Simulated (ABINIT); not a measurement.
# PbI2 (P-3m1): G0W0 with ABINIT, start to end

Aim: the G0W0 gap of PbI2 (P-3m1) on PBE, step by step.

Calculated with ABINIT 10.8.3; PBE and many-body steps on it, plane waves.

This is a report of a sequence of runs, with most program output left out.

## (1) Set-up

The structure is trigonal, space group P-3m1 (No. 164). Conventional cell: a = 4.555 Å, b = 4.555 Å, c = 6.977 Å, α = 90.00°, β = 90.00°, γ = 120.00°. Nearest to Pb lie 6 I at 3.21 Å. Nearest to I lie 3 Pb at 3.21 Å. Farther neighbours and most contacts between anions are not listed.

As a file:

```cif
data_structure
_symmetry_space_group_name_H-M 'P-3m1'
_symmetry_Int_Tables_number 164
_cell_length_a 4.5550
_cell_length_b 4.5550
_cell_length_c 6.9770
_cell_angle_alpha 90.000
_cell_angle_beta 90.000
_cell_angle_gamma 120.000
_cell_volume 125.36
loop_
_atom_site_label
_atom_site_type_symbol
_atom_site_symmetry_multiplicity
_atom_site_Wyckoff_symbol
_atom_site_fract_x
_atom_site_fract_y
_atom_site_fract_z
_atom_site_occupancy
Pb1 Pb 1 a 0.00000 0.00000 0.00000 1
I1 I 2 d 0.33333 0.66667 0.26500 1
```

The cell and positions come from the Crystallography Open Database and are kept as given unless a step says otherwise. Spin-orbit coupling is left out unless a step names it.

## (2) Ground state

This step: ABINIT 10.8.3; DFT, PBE, plane waves, norm-conserving pseudopotentials.

The ground-state density comes first.

The input, run.abi:

```
acell 3*1.0 Angstrom
rprim 
  4.554999999978 0.000000000005 0.000000000000
  -2.277499999993 3.944745714217 0.000000000000
  0.000000000000 0.000000000000 6.977000000000
ntypat 2
znucl 82 53
natom 3
typat 1 2 2
xred 
  0.000000000000 0.000000000000 0.000000000000
  0.333333333333 0.666666666667 0.265000000000
  0.666666666667 0.333333333333 0.735000000000
pp_dirpath "pseudos"
pseudos "Pb.upf, I.upf"
ecut 31
ngkpt 6 6 4
nshiftk 1
shiftk 0 0 0
kptopt 1
chksymbreak 0
nband 19
occopt 1
tolvrs 1e-10
nstep 60
prtwf 0
optforces 0
optstress 0
indata_prefix "in"
outdata_prefix "out"
tmpdata_prefix "tmp"
```

Command:

```console
$ OMP_NUM_THREADS=1 mpirun -n 4 abinit run.abi > log
```

Elapsed: 41 s, on 4 MPI ranks of Arm Neoverse V1, shared host; peak memory 0.41 GiB.

This step gave:

- total energy: -2621.2414 eV
- gap: 2.221 eV
- k of the valence top: 0, 0, 0.5
- k of the conduction bottom: 0, 0, 0.5
- least direct gap: 2.221 eV

The gap is direct, at (0.000, 0.000, 0.500).

## (3) Bands along the symmetry lines

Levels along a band path, at the cheap level, show where the edges lie and whether the meshes to come will hold them.

The input, run.abi:

```
acell 3*1.0 Angstrom
rprim 
  4.554999999978 0.000000000005 0.000000000000
  -2.277499999993 3.944745714217 0.000000000000
  0.000000000000 0.000000000000 6.977000000000
ntypat 2
znucl 82 53
natom 3
typat 1 2 2
xred 
  0.000000000000 0.000000000000 0.000000000000
  0.333333333333 0.666666666667 0.265000000000
  0.666666666667 0.333333333333 0.735000000000
pp_dirpath "pseudos"
pseudos "Pb.upf, I.upf"
ecut 31
iscf -2
irdden 1
kptopt 0
nkpt 75
kpt 
  0.00000000 0.00000000 0.00000000
  0.06250000 0.00000000 0.00000000
  0.12500000 0.00000000 0.00000000
  0.18750000 0.00000000 0.00000000
  0.25000000 0.00000000 0.00000000
  0.31250000 0.00000000 0.00000000
  0.37500000 0.00000000 0.00000000
  0.43750000 0.00000000 0.00000000
  0.50000000 0.00000000 0.00000000
  0.47916667 0.04166667 0.00000000
  0.45833333 0.08333333 0.00000000
  0.43750000 0.12500000 0.00000000
  0.41666666 0.16666666 0.00000000
  0.39583333 0.20833333 0.00000000
  0.37500000 0.25000000 0.00000000
  0.35416666 0.29166666 0.00000000
  0.33333333 0.33333333 0.00000000
  0.29166666 0.29166666 0.00000000
  0.25000000 0.25000000 0.00000000
  0.20833333 0.20833333 0.00000000
  0.16666666 0.16666666 0.00000000
  0.12500000 0.12500000 0.00000000
  0.08333333 0.08333333 0.00000000
  0.04166667 0.04166667 0.00000000
  0.00000000 0.00000000 0.00000000
  0.00000000 0.00000000 0.06250000
  0.00000000 0.00000000 0.12500000
  0.00000000 0.00000000 0.18750000
  0.00000000 0.00000000 0.25000000
  0.00000000 0.00000000 0.31250000
  0.00000000 0.00000000 0.37500000
  0.00000000 0.00000000 0.43750000
  0.00000000 0.00000000 0.50000000
  0.06250000 0.00000000 0.50000000
  0.12500000 0.00000000 0.50000000
  0.18750000 0.00000000 0.50000000
  0.25000000 0.00000000 0.50000000
  0.31250000 0.00000000 0.50000000
  0.37500000 0.00000000 0.50000000
  0.43750000 0.00000000 0.50000000
  0.50000000 0.00000000 0.50000000
  0.47916667 0.04166667 0.50000000
  0.45833333 0.08333333 0.50000000
  0.43750000 0.12500000 0.50000000
  0.41666666 0.16666666 0.50000000
  0.39583333 0.20833333 0.50000000
  0.37500000 0.25000000 0.50000000
  0.35416666 0.29166666 0.50000000
  0.33333333 0.33333333 0.50000000
  0.29166666 0.29166666 0.50000000
  0.25000000 0.25000000 0.50000000
  0.20833333 0.20833333 0.50000000
  0.16666666 0.16666666 0.50000000
  0.12500000 0.12500000 0.50000000
  0.08333333 0.08333333 0.50000000
  0.04166667 0.04166667 0.50000000
  0.00000000 0.00000000 0.50000000
  0.50000000 0.00000000 0.50000000
  0.50000000 0.00000000 0.43750000
  0.50000000 0.00000000 0.37500000
  0.50000000 0.00000000 0.31250000
  0.50000000 0.00000000 0.25000000
  0.50000000 0.00000000 0.18750000
  0.50000000 0.00000000 0.12500000
  0.50000000 0.00000000 0.06250000
  0.50000000 -0.00000000 0.00000000
  0.33333333 0.33333333 0.50000000
  0.33333333 0.33333333 0.43750000
  0.33333333 0.33333333 0.37500000
  0.33333333 0.33333333 0.31250000
  0.33333333 0.33333333 0.25000000
  0.33333333 0.33333333 0.18750000
  0.33333333 0.33333333 0.12500000
  0.33333333 0.33333333 0.06250000
  0.33333333 0.33333333 0.00000000
istwfk *1
nband 21
nbdbuf 2
tolwfr 1e-08
nstep 40
prtwf 0
prtvol 0
indata_prefix "in"
outdata_prefix "out"
tmpdata_prefix "tmp"
```

Wall time 54 s (4 MPI ranks); peak memory 0.45 GiB; 3.6 min of CPU time.

This step gave:

* gap: 2.221 eV
* k of the valence top: 0, 0, 0.5
* k of the conduction bottom: 0, 0, 0.5
* least direct gap: 2.221 eV

The gap is 2.221 eV, as in the run before at this level.

Electronic bands along the path, in eV, zero at the top of the highest filled band:

```
    point  band 11  band 12  band 13  band 14  band 15  band 16  band 17  band 18
        Γ    -1.02    -0.93    -0.93    -0.71     2.46     3.37     3.37     6.42
  halfway    -1.72    -0.76    -0.73    -0.23     2.83     3.63     3.74     5.86
        M    -2.10    -1.57    -0.78    -0.38     2.87     3.70     4.75     5.08
  halfway    -2.30    -1.51    -1.30    -0.50     3.60     3.96     4.69     5.56
        K    -2.33    -1.62    -1.62    -0.69     4.32     4.32     4.59     6.43
  halfway    -1.38    -1.31    -0.73    -0.27     3.33     3.53     3.85     6.16
        Γ    -1.02    -0.93    -0.93    -0.71     2.46     3.37     3.37     6.42
  halfway    -1.11    -0.82    -0.82    -0.26     2.34     3.27     3.27     6.53
        A    -1.16    -0.76    -0.76     0.00     2.22     3.17     3.17     6.43
  halfway    -1.55    -1.35    -0.97    -0.44     3.16     3.78     4.02     6.09
        L    -1.73    -1.35    -1.14    -0.66     3.24     3.74     4.17     5.82
  halfway    -2.20    -0.93    -0.85    -0.39     3.37     3.69     3.97     6.37
        H    -2.68    -0.77    -0.77    -0.08     3.37     3.37     4.17     7.07
  halfway    -1.77    -1.18    -1.07    -0.21     3.18     3.89     4.06     6.18
        A    -1.16    -0.76    -0.76     0.00     2.22     3.17     3.17     6.43
jump to L    -1.73    -1.35    -1.14    -0.66     3.24     3.74     4.17     5.82
  halfway    -2.01    -1.13    -0.95    -0.74     3.11     3.93     4.17     5.43
        M    -2.10    -1.57    -0.78    -0.38     2.87     3.70     4.75     5.08
jump to H    -2.68    -0.77    -0.77    -0.08     3.37     3.37     4.17     7.07
  halfway    -2.52    -1.16    -1.16    -0.38     3.83     3.83     4.38     6.66
        K    -2.33    -1.62    -1.62    -0.69     4.32     4.32     4.59     6.43
```

## (4) Empty states on the mesh, 3×3×2 mesh, 118 bands

The sums over transitions need many empty states on a uniform mesh; this step solves for them.

The input, run.abi:

```
acell 3*1.0 Angstrom
rprim 
  4.554999999978 0.000000000005 0.000000000000
  -2.277499999993 3.944745714217 0.000000000000
  0.000000000000 0.000000000000 6.977000000000
ntypat 2
znucl 82 53
natom 3
typat 1 2 2
xred 
  0.000000000000 0.000000000000 0.000000000000
  0.333333333333 0.666666666667 0.265000000000
  0.666666666667 0.333333333333 0.735000000000
pp_dirpath "pseudos"
pseudos "Pb.upf, I.upf"
ecut 31
ngkpt 3 3 2
nshiftk 1
shiftk 0 0 0
kptopt 1
chksymbreak 0
iscf -2
irdden 1
istwfk *1
nband 118
nbdbuf 10
tolwfr 1e-09
nstep 60
prtvol 0
indata_prefix "in"
outdata_prefix "out"
tmpdata_prefix "tmp"
```

Elapsed: 61 s, on 4 MPI ranks; peak memory 0.38 GiB.

This step gave:

```yaml
gap: 2.221 eV
k_of_the_valence_top: 0, 0, 0.5
k_of_the_conduction_bottom: 0, 0, 0.5
least_direct_gap: 2.221 eV
k_points_computed: 6
lowest_point_of_the_top_converged_band_above_the_valence_top: 42.08 eV
```

On this mesh the gap is 2.221 eV.

## (5) Screening, 3×3×2 mesh, 108 bands, screening to 108.8 eV

The RPA dielectric matrix is built and inverted for each q.

This step: RPA screening on PBE, plane waves, norm-conserving pseudopotentials.

Edit run.abi of step 4 so:

```diff
@@ -21,10 +21,11 @@
 chksymbreak 0
-iscf -2
-irdden 1
 istwfk *1
-nband 118
-nbdbuf 10
-tolwfr 1e-09
-nstep 60
-prtvol 0
+occopt 1
+irdwfk 1
+optdriver 3
+nband 108
+ecuteps 4
+inclvkb 2
+awtr 1
+symchi 1
 indata_prefix "in"
```

The job ended after 22 s (4 MPI ranks; peak memory 0.86 GiB).

This step gave:

```
ε∞ with local fields, on this mesh, along the program's q direction : 6.130
the same without local fields                                       : 7.665
plasma frequency                                                    : 17.55 eV
plane waves in the screening matrix                                 : 311
```

Local fields lower ε∞ by 20 %. On a Γ-centred mesh this coarse the value itself is usually too large, while a short band sum pulls it down.

## (6) Self-energy, 3×3×2 mesh, 108 bands, screening to 108.8 eV

The self-energy is evaluated for the states that the input lists, and the levels follow from it, in one-shot runs by the linearised quasiparticle equation.

This step: G0W0 on PBE, plane waves, norm-conserving pseudopotentials.

Edit run.abi of step 5 so:

```diff
@@ -24,8 +24,17 @@
 irdwfk 1
-optdriver 3
+optdriver 4
 nband 108
+gwcalctyp 0
+ecutsigx 31
+symsigma 1
+nkptgw 2
+kptgw 
+  0.0000000000 0.0000000000 0.5000000000
+  0.0000000000 0.0000000000 0.0000000000
+bdgw 
+  12 17
+  12 17
 ecuteps 4
-inclvkb 2
-awtr 1
-symchi 1
+irdscr 1
+ppmodel 1
 indata_prefix "in"
```

Run time: 13 s. Hardware: 4 MPI ranks; peak memory 0.84 GiB.

Numbers from this step:

| Property | Result |
| --- | --- |
| G0W0 gap on the points computed | 2.787 eV |
| starting gap on the mesh | 2.221 eV |
| k of the valence top | 0, 0, 0.5 |
| k of the conduction bottom | 0, 0, 0.5 |
| Z at the valence top | 0.788 |
| Z at the conduction bottom | 0.811 |
| least direct G0W0 gap on the computed points | 2.787 eV |

The gap on the mesh goes from 2.22 eV to 2.79 eV, a correction of +0.57 eV.

Limits: finite bands, cutoff and mesh; exchange with frozen shells missing; no spin-orbit coupling; coarse k mesh. v1 is the top filled band, c1 the lowest empty one. The levels before and after the correction (eV, zero at the valence-band top of each column):

```
           conduction bottom  valence top
Kohn-Sham               2.22         0.00
     G0W0               2.79         0.00
```

```
                     level  energy (eV)
Kohn-Sham  (0 0 0.5) v3-v2       -0.756
Kohn-Sham     (0 0 0.5) v1        0.000
Kohn-Sham     (0 0 0.5) c1        2.221
Kohn-Sham  (0 0 0.5) c2-c3        3.174
     G0W0  (0 0 0.5) v3-v2       -0.806
     G0W0     (0 0 0.5) v1        0.000
     G0W0     (0 0 0.5) c1        2.787
     G0W0  (0 0 0.5) c2-c3        3.794
```

## (7) Where the time went

Times are wall times on 4 MPI ranks of Arm Neoverse V1, shared host, good to a factor of about two.

```
                          step  time  share  memory (GiB)
                  ground state  41 s   22 %          0.41
bands along the symmetry lines  54 s   28 %          0.45
      empty states on the mesh  61 s   32 %          0.38
                     screening  22 s   11 %          0.86
                   self-energy  13 s    7 %          0.84
```

## (8) Summary of results

* PBE gap: 2.22 eV, direct
* G0W0 gap on the mesh: 2.79 eV
* GW settings: 3×3×2 mesh, 108 bands, screening to 108.8 eV, Godby-Needs plasmon pole
* known limits: not at the basis limit; exchange with frozen shells missing; no spin-orbit coupling; coarse k mesh

What this shows: G0W0 moves the gap on the mesh from 2.22 eV to 2.79 eV (+0.57 eV), with Z of 0.79 and 0.81 at the edges. Local fields lower the RPA ε∞ on this mesh from 7.67 to 6.13; a Γ-centred mesh this coarse tends to raise both, most where the direct gap is narrow, while a short band sum lowers them. Only 2 of the mesh's irreducible points were corrected, so a valley elsewhere could overtake. Bands and cutoff are finite, so the gap is not at the basis limit. The miss can reach some tenths of an eV and take either sign; the mesh is an error of its own. In the G0W0 run levels were corrected at 2 k points alone, so a gap called «on the mesh» is the least over those, and an edge elsewhere would be missed. The 3×3×2 mesh is coarse for this cell, which bears on the long-range parts of exchange and screening. Where an edge is built on 6p states of lead, bismuth or thallium, scalar-relativistic gaps usually stand too wide, by a few tenths to over one eV. The norm-conserving file of at least one element keeps a d shell over frozen s and p shells of the same row. Exchange with those shells is missing from the self-energy, an error of 0.3 to 0.9 eV in cases checked, whose sign depends on which edge lies on those atoms. The many-body steps are scalar-relativistic: spin-orbit coupling is not in them.

[Paths, hosts, dates, memory and timing lines, banners, echoed tables and standing remarks are left out of the program output.]

[Logs are printed without paths, hosts, clocks, repeated set-up lines and the standing remarks that a program may print on its own settings, such as how far it seeks lower states.]

[Runs of the session that timed out or met a known fault of the program may be left out.]

[Hosts, paths, dates, database ids (printed as entryN), source tags and the programs' standing remarks are cut or masked in the printed files.]

[G0W0 gaps are taken among the corrected bands and points alone; a level outside them can change the order at an edge.]

[Where the unnamed code stands beside ABINIT at settings called matched, ABINIT's density can come from a denser mesh and the files from another edition; pairs whose starting gaps differed by over 0.03 eV were left out, so agreement reads better than it is.]
